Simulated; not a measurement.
## Collinear magnetic orders of hypothetical Gd2Te2As

Does hypothetical Gd2Te2As prefer parallel or opposed moments?

Calculated with an electronic-structure code; PBE with U = 7.8 eV on Gd f; plane-wave spin-polarised DFT, collinear, default PAW files, relaxation of atoms and cell.

### Step 1. Set-up

It takes space group I4/mmm (No. 139, tetragonal). The conventional cell has a = 4.054 Å, b = 4.054 Å, c = 14.126 Å, α = 90.00°, β = 90.00°, γ = 90.00°. Gd has 4 Te at 2.35 Å and 4 As at 3.71 Å and 4 Gd at 3.72 Å nearest. Nearest to As lie 8 Gd at 3.71 Å. Nearest to Te lie 4 Gd at 2.35 Å and 4 Te at 2.87 Å. invented: Gd2BiO2 (I4/mmm) with As for Bi, Te for O. Farther neighbours and most contacts between anions are not listed.

### Step 2. Coarse relaxation

Cell and atoms are relaxed together, until forces and stress fall under their thresholds.

File input.yaml:

```yaml
crystal:
  lattice:
    - [-2.02717, 2.02717, 7.063141]
    - [2.02717, -2.02717, 7.063141]
    - [2.02717, 2.02717, -7.063141]
  atoms:
    - { symbol: Gd, position: [0.66636983, 0.66636983, 0.0], spin: 7.0 }
    - { symbol: Gd, position: [0.33363017, 0.33363017, 0.0], spin: 7.0 }
    - { symbol: As, position: [0.0, 0.0, 0.0] }
    - { symbol: Te, position: [0.75, 0.25, 0.5] }
    - { symbol: Te, position: [0.25, 0.75, 0.5] }
magnetization:
  spin_polarized: true
kpoints:
  mp_grid: { grid: [8, 8, 8] }
hamiltonian:
  xc: pbe
  hubbard: { sites: [{ species: Gd, l: f, u_eff: 7.8 }] }
scf:
  occupations: { method: fermi_dirac, width: 0.1 }
  lower_state_search: "off"
relax:
  adjacent_minimum: "off"
  f_tol: 0.05
  max_steps: 40
  cell: { stress_tol: 0.5 }
```

The run is started by

```bash
$ dft run input.yaml --threads 2 --pin off --max-ram 5120MiB --backend cpu --events-out ev --progress --plain --runs-dir out
```

Numbers of over 12 decimals in the logs are rounded to 6 here.

What it wrote:

```text
basis.fft_grid_basis auto: the FFT boxes are laid along the combinations [[1, 0, 1], [0, 1, 1], [0, 0, 1]] of the cell's own vectors, 4.054, 4.054 and 7.623 Å long. The dense box has 30×30×54 points. Along the cell's own vectors, as sized, it would have 54×54×54, 3.24 times as many. Of the 16 symmetry operations that the crystal satisfies within crystal.symmetry.tolerance (time reversal apart; of a slab, those that k [...]
Gd: projections on atomic orbitals take those of the free atom [Kr 4d10] 4f7 5s2 5p6 5d1 6s2, of charge +0.00 (hamiltonian.pseudopotentials.projection_atoms); the dataset's partial waves leave at most 2.5e-4 of an orbital's norm unspanned inside its sphere
As: projections on atomic orbitals take those of the free atom [Ar] 3d10 4s2 4p3, of charge +0.00 (hamiltonian.pseudopotentials.projection_atoms); the dataset's partial waves leave at most 1.7e-6 of an orbital's norm unspanned inside its sphere
Te: projections on atomic orbitals take those of the free atom [Kr] 4d10 5s2 5p4, of charge +0.00 (hamiltonian.pseudopotentials.projection_atoms); the dataset's partial waves leave at most 7.8e-6 of an orbital's norm unspanned inside its sphere
Engine: dft, aarch64-unknown-linux-gnu
Pseudopotentials: kind: paw
Pseudopotential: Gd, paw, valence charge 18, recommended cutoff 420 eV (normal), Gd.paw
Pseudopotential: As, paw, valence charge 15, recommended cutoff 420 eV (normal), As.paw
Pseudopotential: Te, paw, valence charge 16, recommended cutoff 420 eV (normal), Te.paw
Functional definition: PBE
  parameter kappa = 0.804
  parameter beta = 0.066725
  exchange = pbe_x(kappa = kappa, mu = beta*pi^2/3)
  correlation = pbe_c(beta = beta)
Crystal: 5 atoms, lattice volume = 116.102 Å³
Basis set: ecut = 420 eV, 2283 PW (Γ), FFT grids on a1+a3, a2+a3, a3, exchange–correlation on 60×60×108 points (8 copies of the dense FFT grid, shifted against one another)
Bands: 59, of which v1, the nominal top of the filled ones, is band 42 counted from 1 (41 counted from 0)
Symmetry: 16 space group operations
Space group: I4/mmm (ITA 139), of the structure as read, at distance tolerance 4.9e-5 Å
Magnetic group: BNS 139.531 (UNI 1191), of the structure as read, at distance tolerance 4.9e-5 Å
k-points: 59 of 512
Non-local potential: Gd, projectors of the file, l = 0: 3, l = 1: 2, l = 2: 2, l = 3: 3
Non-local potential: As, projectors of the file, l = 0: 2, l = 1: 2, l = 2: 3, l = 3: 1
Non-local potential: Te, projectors of the file, l = 0: 2, l = 1: 2, l = 2: 2, l = 3: 2
PAW form: soft (Blöchl's): semilocal exchange-correlation on the pseudo side does not see the compensation charge
PAW one-centre angular grid: Gd, 590 points (default); XC on 64 Gauss nodes
PAW one-centre angular grid: As, 590 points (default); XC on 64 Gauss nodes
PAW one-centre angular grid: Te, 590 points (default); XC on 64 Gauss nodes
Initial density: superposition of atomic densities (chi_scale 0.1, normalization cell, long waves kept (reshape's long-wave potential 0.10 eV rms))
Starting moments: Σ|m| = 14 μB on 2 of 5 sites
Initial wavefunctions: pseudopotential atomic-orbital guess
Functional: x = pbe(κ = 0.804, μ = 0.219515), c = pbe(β = 0.066725)
SCF iter   1: F=—  HF=-37465.898786 eV  |F-HF|=—  |Δ(HF+E_count)|=         —  Δρ=2.16e-1 (↑1.86e-1 ↓2.16e-1)  dr2=7.24e1  dr2_m=4.01e1  M=17.262 μB ∫|m|=17.314 μB  β_m=1.00  ethr=3.10e-3  ⟨swp⟩=7.0  Hψ=29915  notcnv=0  defer=22
preconditioner: auto → Kerker (q_TF=auto, 2.580 Å⁻¹)  [metal: Δε(μ)=0.003 eV  Ē_g=10.056 eV  σ=0.100 eV  W_gap=0.01  n_scr=32 (ndim 8)  ℏωp=21.0 eV  f_vac=0.000  D(μ)=4.10/eV (n_scr^D=32)]
spin=Collinear: Kerker preconditioning applied to the charge; magnetization (m = ρ↑ − ρ↓) channel mixes plain (no charge-response kernel on spin).
[...]
relax step   6: F+E_penalty+E_count = -37483.62537706 eV  Δ(F+E_penalty+E_count) = -3.066e-1 eV  max|allowed force component| = 5.866e-2 eV/Å  Δτ_max = 0.1307 Å  P = +1.624 GPa  Ω = 142.470 Å³  energy of the carried Pulay correction = -9.989e-3 eV  (9 SCF iters, dr2 threshold 5.00e-7 eV, accepted)
[...]
relax step   8: F+E_penalty+E_count = -37483.65322732 eV  Δ(F+E_penalty+E_count) = -1.353e-3 eV  max|allowed force component| = 9.259e-3 eV/Å  Δτ_max = 0.0045 Å  P = +0.131 GPa  Ω = 145.855 Å³  energy of the carried Pulay correction = -1.113e-2 eV  (7 SCF iters, dr2 threshold 3.63e-7 eV, accepted)
[...]
relax step   9: F+E_penalty+E_count = -37483.67772951 eV  Δ(F+E_penalty+E_count) = -2.450e-2 eV  max|allowed force component| = 1.006e-2 eV/Å  Δτ_max = 0.0000 Å  P = +0.445 GPa  Ω = 145.855 Å³  stress off target by 4.73e-1 GPa  SCF on the basis re-selected at this cell (its energy is not comparable with the rows above)  (8 SCF iters)
basis re-selected at this cell: Δ(F+E_penalty+E_count) = -2.450e-2 eV, ΔP = +0.314 GPa vs the last step (what re-selecting the basis moved, of the pressure what is left beyond the Pulay correction that the steps carried, after the strain that the cell walked since its last selection, with what the two solves' SCF thresholds leave and, on support functions, any second-order correction that the steps lacked; it is no measure of the basis error at this ecutwfc). The dense FFT grid was sized anew with the basis: this SCF ran on 30×30×60 points, the steps before it on 30×30×54, so part of this shift can come from that change (see relax.cell in the input reference). [rest of the remark cut]
SCF converged after 8 iterations
Magnetization: 14.7699 μB (48.8849 up, 34.1151 down)
Absolute magnetization: 15.3035 μB (∫|ρ↑−ρ↓|, with the PAW one-centre terms)
Spin contamination: 0.0879 ħ² per cell (⟨S²⟩ above its minimum at these occupations)
Per-site moments (μB) at R_I (Å): [(7.286377, 1.305309), (7.286377, 1.305309), (-0.152288, 1.421539), (-0.043122, 1.260704), (-0.043122, 1.260704)]
Free energy (F): -37483.677730 eV
Harris-Foulkes:  -37483.677730 eV  (|F-HF|=6.18e-10)
Internal energy: -37483.623090 eV  (E = F + TS)
E sigma→0 (E₀):  -37483.650410 eV
Entropy (-TS):   -0.054639 eV (-10.928 meV/atom)
Fermi energy:    11.997106 eV
--- Per-component energies (eV) ---
  E_band       = -825.441405
  E_kinetic    = 1274.315647
  E_local      = -8335.291364  (includes V_loc(G=0)·N_el)
  E_nonlocal   = -720.841658
  E_hartree    = 4269.423662
  E_xc         = -797.583365
  E_vxc        = -797.698910  (∫ρ·V_xc dr)
  E_hubbard    = 0.136718  (on-site DFT+U / exact-exchange correction)
  E_vhub       = -54.424736  (the Hubbard potential's part of the band-sum identity)
  E_paw        = -24054.874985  (= ΣΔE_a)
  E_vpaw       = -730.348601  (= ΣTr[D̂ρ^β])
  E_aug_tail   = -0.000365  (compensation charges beyond the density's cutoff)
  E_ewald      = -9118.907380
  E_smearing   = -0.054639  (= −TS)
  E_closure    = -0.000000  (closes the sum)
  Σ components = -37483.677730   (vs F -37483.677730, Δ=0.00e0)
--- Forces (eV/Å), atoms counted from 1 ---
  atom   1  Gd     0.00000000     0.00000000    -0.01006163
  atom   2  Gd     0.00000000     0.00000000     0.01006163
  atom   3  As    -0.00000000     0.00000000     0.00000000
  atom   4  Te     0.00000000    -0.00000000     0.00000000
  atom   5  Te     0.00000000    -0.00000000     0.00000000
  max |Σ_I F_I| component: 2.82e-18 eV/Å
--- Stress (GPa, compression-positive) ---
        0.430792       0.000000       0.000000
        0.000000       0.430792       0.000000
        0.000000       0.000000       0.472739
  P = ⅓ Tr σ = 0.4448 GPa (4.448 kbar)
Occupation matrices written to <dir>
--- Relaxed structure (8 steps of the walk, 8 accepted, 1 SCFs on fresh bases) ---
  F+E_penalty+E_count = -37483.67772951 eV   max|allowed force component| = 1.006e-2 eV/Å   (the final SCF, on the basis selected at the relaxed cell)
  cell:  # Å, volume = 145.8550 Å³
    - [-2.161096, 2.161096, 7.807520]
    - [2.161096, -2.161096, 7.807520]
    - [2.161096, 2.161096, -7.807520]
  atoms:
    - { symbol: Gd, position: [0.601970, 0.601970, 0] }
    - { symbol: Gd, position: [0.398030, 0.398030, 0] }
    - { symbol: As, position: [-1.1788909048663582e-18, -1.1788909048663584e-18, 0] }
    - { symbol: Te, position: [0.75, 0.250000, 0.5] }
    - { symbol: Te, position: [0.250000, 0.75, 0.5] }
```

It took 4.2 min on 2 threads of Arm Neoverse V2, shared host; peak memory 1.2 GiB.

Relaxation path:

```tsv
step	energy less that of the first step (eV)	largest force component (eV/Å)	pressure (GPa)	volume (Å³)
1	0.0000	19.5863	87.74	116.10
2	-10.8032	12.9858	49.88	125.86
3	-16.7178	8.4039	26.95	133.02
4	-19.9589	4.7169	12.65	137.99
5	-21.4455	1.8494	4.54	140.65
6	-21.7521	0.0587	1.62	142.47
7	-21.7786	0.0762	0.46	145.15
8	-21.7799	0.0093	0.13	145.85
9*	-21.8044	0.0101	0.44	145.85
```

Relaxation steps marked * repeat the geometry before them on a plane-wave basis chosen anew for their cell, so energy and pressure can jump there.

The run keeps the 16 symmetry operations that it works with, so distortions that break them were not tested.

```tsv
conventional cell, symmetrised	before	after	change
a (Å)	4.054	4.322	+6.6 %
b (Å)	4.054	4.322	+6.6 %
c (Å)	14.126	15.615	+10.5 %
volume (Å³/atom)	23.22	29.17	+25.6 %
```

The atoms that moved most (Å, as changes of fractional coordinates times the final cell):

```tsv
atom	dx	dy	dz	length
Gd1	0.000	0.000	-1.006	1.006
Gd2	0.000	0.000	1.006	1.006
```

Final coordinates:

```cif
data_structure
_symmetry_space_group_name_H-M 'P 1'
_symmetry_Int_Tables_number 1
_cell_length_a 8.3844
_cell_length_b 8.3844
_cell_length_c 8.3844
_cell_angle_alpha 150.127
_cell_angle_beta 150.127
_cell_angle_gamma 42.756
_cell_volume 145.85
loop_
_atom_site_label
_atom_site_type_symbol
_atom_site_fract_x
_atom_site_fract_y
_atom_site_fract_z
_atom_site_occupancy
Gd1 Gd 0.60197 0.60197 0.00000 1
Gd2 Gd 0.39803 0.39803 0.00000 1
As3 As 0.00000 0.00000 0.00000 1
Te4 Te 0.75000 0.25000 0.50000 1
Te5 Te 0.25000 0.75000 0.50000 1
```

The relaxation ends with a largest force component of 0.010 eV/Å and a pressure of 0.44 GPa.

### Step 3. Relaxing the structure

This relaxation starts from the cell in which the run before ended, with a plane-wave basis chosen for that cell.

input.yaml, the sections that differ from step 2:

```yaml
crystal:
  lattice:
    - [-2.16109606, 2.16109606, 7.80751964]
    - [2.16109606, -2.16109606, 7.80751964]
    - [2.16109606, 2.16109606, -7.80751964]
  atoms:
    - { symbol: Gd, position: [0.60197015, 0.60197015, 0.0], spin: 7.0 }
    - { symbol: Gd, position: [0.39802985, 0.39802985, 0.0], spin: 7.0 }
    - { symbol: As, position: [0.0, 0.0, 0.0] }
    - { symbol: Te, position: [0.75, 0.25, 0.5] }
    - { symbol: Te, position: [0.25, 0.75, 0.5] }
kpoints:
  mp_grid: { grid: [10, 10, 10] }
relax:
  adjacent_minimum: "off"
  f_tol: 0.01
  max_steps: 60
  cell: {}
# magnetization, hamiltonian, scf: as in step 2
```

What it wrote:

```text
[...]
Crystal: 5 atoms, lattice volume = 145.855 Å³
Basis set: ecut = 420 eV, 2835 PW (Γ), FFT grids on a1+a3, a2+a3, a3, exchange–correlation on 60×60×120 points (8 copies of the dense FFT grid, shifted against one another)
Bands: 59, of which v1, the nominal top of the filled ones, is band 42 counted from 1 (41 counted from 0)
Symmetry: 16 space group operations
[...]
k-points: 102 of 1000
[...]
Starting moments: Σ|m| = 14 μB on 2 of 5 sites
[...]
SCF iter   1: F=—  HF=-37478.915379 eV  |F-HF|=—  |Δ(HF+E_count)|=         —  Δρ=1.97e-1 (↑1.70e-1 ↓1.97e-1)  dr2=5.98e0  dr2_m=4.44e1  M=15.309 μB ∫|m|=16.155 μB  β_m=1.00  ethr=3.10e-3  ⟨swp⟩=6.2  Hψ=44488  notcnv=0
[...]
SCF iter  16: F=-37483.674361 eV  HF=-37483.674361 eV  |F-HF|=7.02e-9  |Δ(HF+E_count)|=   2.03e-8  Δρ=1.37e-6 (↑1.37e-6 ↓1.37e-6)  dr2=1.59e-8  dr2_m=1.43e-9  M=14.764 μB ∫|m|=15.304 μB  ethr=1.20e-10  ⟨swp⟩=4.1  Hψ=36067  notcnv=0
SCF 1 converged in 16 iterations: F = -37483.674361 eV  dr2 = 1.59e-8
[...]
relax step   1: F+E_penalty+E_count = -37483.67436128 eV  Δ(F+E_penalty+E_count) = +0.000e0 eV  max|allowed force component| = 8.280e-4 eV/Å  Δτ_max = 0.0000 Å  P = +0.422 GPa  Ω = 145.855 Å³  (16 SCF iters, dr2 threshold 1.00e-7 eV, accepted)
[...]
relax step   2: F+E_penalty+E_count = -37483.67522022 eV  Δ(F+E_penalty+E_count) = -8.589e-4 eV  max|allowed force component| = 1.677e-2 eV/Å  Δτ_max = 0.0005 Å  P = -0.191 GPa  Ω = 147.547 Å³  energy of the carried Pulay correction = -3.220e-4 eV  (7 SCF iters, dr2 threshold 5.00e-7 eV, accepted)
[...]
relax step   4: F+E_penalty+E_count = -37483.67590368 eV  Δ(F+E_penalty+E_count) = -2.287e-4 eV  max|allowed force component| = 3.301e-4 eV/Å  Δτ_max = 0.0000 Å  P = -0.000 GPa  Ω = 147.034 Å³  stress off target by 1.61e-2 GPa  SCF on the basis re-selected at this cell (its energy is not comparable with the rows above)  (7 SCF iters)
[...]
SCF converged after 7 iterations
Magnetization: 14.7678 μB (48.8839 up, 34.1161 down)
Absolute magnetization: 15.3122 μB (∫|ρ↑−ρ↓|, with the PAW one-centre terms)
[...]
Per-site moments (μB) at R_I (Å): [(7.287849, 1.308402), (7.287849, 1.308402), (-0.153762, 1.425619), (-0.045009, 1.263981), (-0.045009, 1.263981)]
Free energy (F): -37483.675904 eV
[...]
Internal energy: -37483.621708 eV  (E = F + TS)
E sigma→0 (E₀):  -37483.648806 eV
Entropy (-TS):   -0.054195 eV (-10.839 meV/atom)
Fermi energy:    11.860984 eV
[...]
--- Forces (eV/Å), atoms counted from 1 ---
  atom   1  Gd     0.00000000     0.00000000    -0.00033009
  atom   2  Gd    -0.00000000    -0.00000000     0.00033009
  atom   3  As     0.00000000     0.00000000     0.00000000
  atom   4  Te     0.00000000     0.00000000     0.00000000
  atom   5  Te     0.00000000    -0.00000000     0.00000000
  max |Σ_I F_I| component: 2.17e-19 eV/Å
--- Stress (GPa, compression-positive) ---
        0.007846      -0.000000       0.000000
       -0.000000       0.007846       0.000000
        0.000000      -0.000000      -0.016065
  P = ⅓ Tr σ = -0.0001 GPa (-0.001 kbar)
Occupation matrices written to <dir>
--- Relaxed structure (3 steps of the walk, 3 accepted, 1 SCFs on fresh bases) ---
[...]
cell:  # Å, volume = 147.0336 Å³
    - [-2.166713, 2.166713, 7.829857]
    - [2.166713, -2.166713, 7.829857]
    - [2.166713, 2.166713, -7.829857]
  atoms:
    - { symbol: Gd, position: [0.602072, 0.602072, 0] }
    - { symbol: Gd, position: [0.397928, 0.397928, 0] }
    - { symbol: As, position: [0, 0, 0] }
    - { symbol: Te, position: [0.75, 0.25, 0.5] }
    - { symbol: Te, position: [0.25, 0.75, 0.5] }
```

It took 3.4 min on 2 threads; peak memory 1.8 GiB.

Relaxation path:

```tsv
step	energy less that of the first step (eV)	largest force component (eV/Å)	pressure (GPa)	volume (Å³)
1	0.0000	0.0008	0.42	145.85
2	-0.0009	0.0168	-0.19	147.55
3	-0.0013	0.0003	0.00	147.03
4*	-0.0015	0.0003	0.00	147.03
```

Relaxation steps marked * repeat the geometry before them on a plane-wave basis chosen anew for their cell, so energy and pressure can jump there.

The run keeps the 16 symmetry operations that it works with, so distortions that break them were not tested.

```tsv
conventional cell, symmetrised	before	after	change
a (Å)	4.322	4.333	+0.3 %
b (Å)	4.322	4.333	+0.3 %
c (Å)	15.615	15.660	+0.3 %
volume (Å³/atom)	29.17	29.41	+0.8 %
```

Final coordinates:

```xyz
5
Lattice="-2.1667 2.1667 7.8299 2.1667 -2.1667 7.8299 2.1667 2.1667 -7.8299" Properties=species:S:1:pos:R:3 pbc="T T T"
Gd    0.0000    0.0000    9.4283
Gd    0.0000    0.0000    6.2314
As    0.0000    0.0000    0.0000
Te    0.0000    2.1667    3.9149
Te    2.1667    0.0000    3.9149
```

The relaxation ends with a largest force component of 3.3e-4 eV/Å and a pressure of 0.00 GPa.

### Step 4. Run 1 (ferro ++)

A self-consistent run from these starting moments shows which magnetic state they lead to.

All moments start parallel, the simplest order.

input.yaml, the sections that differ from step 3:

```yaml
crystal:
  lattice:
    - [-2.1667132, 2.1667132, 7.82985735]
    - [2.1667132, -2.1667132, 7.82985735]
    - [2.1667132, 2.1667132, -7.82985735]
  atoms:
    - { symbol: Gd, position: [0.60207234, 0.60207234, 0.0], spin: 7.0 }
    - { symbol: Gd, position: [0.39792766, 0.39792766, 0.0], spin: 7.0 }
    - { symbol: As, position: [0.0, 0.0, 0.0] }
    - { symbol: Te, position: [0.75, 0.25, 0.5] }
    - { symbol: Te, position: [0.25, 0.75, 0.5] }
checkpoint:
  write: ground.run
  compress: false
  write_wavefunctions: false
  write_every: 100000
# magnetization, kpoints, hamiltonian, scf: as in step 3
# relax: removed
```

What it wrote:

```text
[...]
Crystal: 5 atoms, lattice volume = 147.034 Å³
Basis set: ecut = 420 eV, 2851 PW (Γ), FFT grids on a1+a3, a2+a3, a3
Bands: 59, of which v1, the nominal top of the filled ones, is band 42 counted from 1 (41 counted from 0)
Symmetry: 16 space group operations
[...]
k-points: 102 of 1000
[...]
Starting moments: Σ|m| = 14 μB on 2 of 5 sites
[...]
SCF iter   1: F=—  HF=-37478.898311 eV  |F-HF|=—  |Δ(HF+E_count)|=         —  Δρ=1.96e-1 (↑1.69e-1 ↓1.96e-1)  dr2=5.91e0  dr2_m=4.44e1  M=15.311 μB ∫|m|=16.162 μB  β_m=1.00  ethr=3.10e-3  ⟨swp⟩=6.2  Hψ=44499  notcnv=0
[...]
SCF iter  16: F=-37483.675912 eV  HF=-37483.675912 eV  |F-HF|=7.38e-9  |Δ(HF+E_count)|=   2.01e-8  Δρ=1.38e-6 (↑1.38e-6 ↓1.36e-6)  dr2=1.65e-8  dr2_m=1.41e-9  M=14.768 μB ∫|m|=15.313 μB  ethr=1.20e-10  ⟨swp⟩=3.0  Hψ=26563  notcnv=0
SCF 1 converged in 16 iterations: F = -37483.675912 eV  dr2 = 1.65e-8
[...]
SCF converged after 16 iterations
Magnetization: 14.7678 μB (48.8839 up, 34.1161 down)
Absolute magnetization: 15.3121 μB (∫|ρ↑−ρ↓|, with the PAW one-centre terms)
[...]
Per-site moments (μB) at R_I (Å): [(7.287843, 1.308402), (7.287843, 1.308402), (-0.153731, 1.425619), (-0.045005, 1.263981), (-0.045005, 1.263981)]
Free energy (F): -37483.675912 eV
[...]
Internal energy: -37483.621717 eV  (E = F + TS)
E sigma→0 (E₀):  -37483.648814 eV
Entropy (-TS):   -0.054195 eV (-10.839 meV/atom)
Fermi energy:    11.860984 eV
[...]
Occupation matrices written to <dir>
```

It took 71 s on 2 threads; peak memory 1.5 GiB.

The column dr2 measures how far the density is from self-consistency, as an energy; F and HF (Harris–Foulkes) agree once it is small.

Site moment by atom:

```tsv
atom	site moment (μB)
Gd1	7.29
Gd2	7.29
As3	-0.15
Te4	-0.05
Te5	-0.05
```

The run ends ferromagnetic, with moments up to 7.29 μB.

[end of part 1 of 2]

[Logs and program files are shortened in this print: banners, set-up blocks, solver, clock and traceback lines can be left out without a mark of their own.]

[Logs are printed without paths, hosts, clocks, repeated set-up lines and the standing remarks that a program may print on its own settings, such as how far it seeks lower states.]

[Hosts, paths, dates, database ids (printed as entryN), source tags and the programs' standing remarks are cut or masked in the printed files.]

[Where a cell is said to come from a database of computed structures, the database is the Materials Project.]
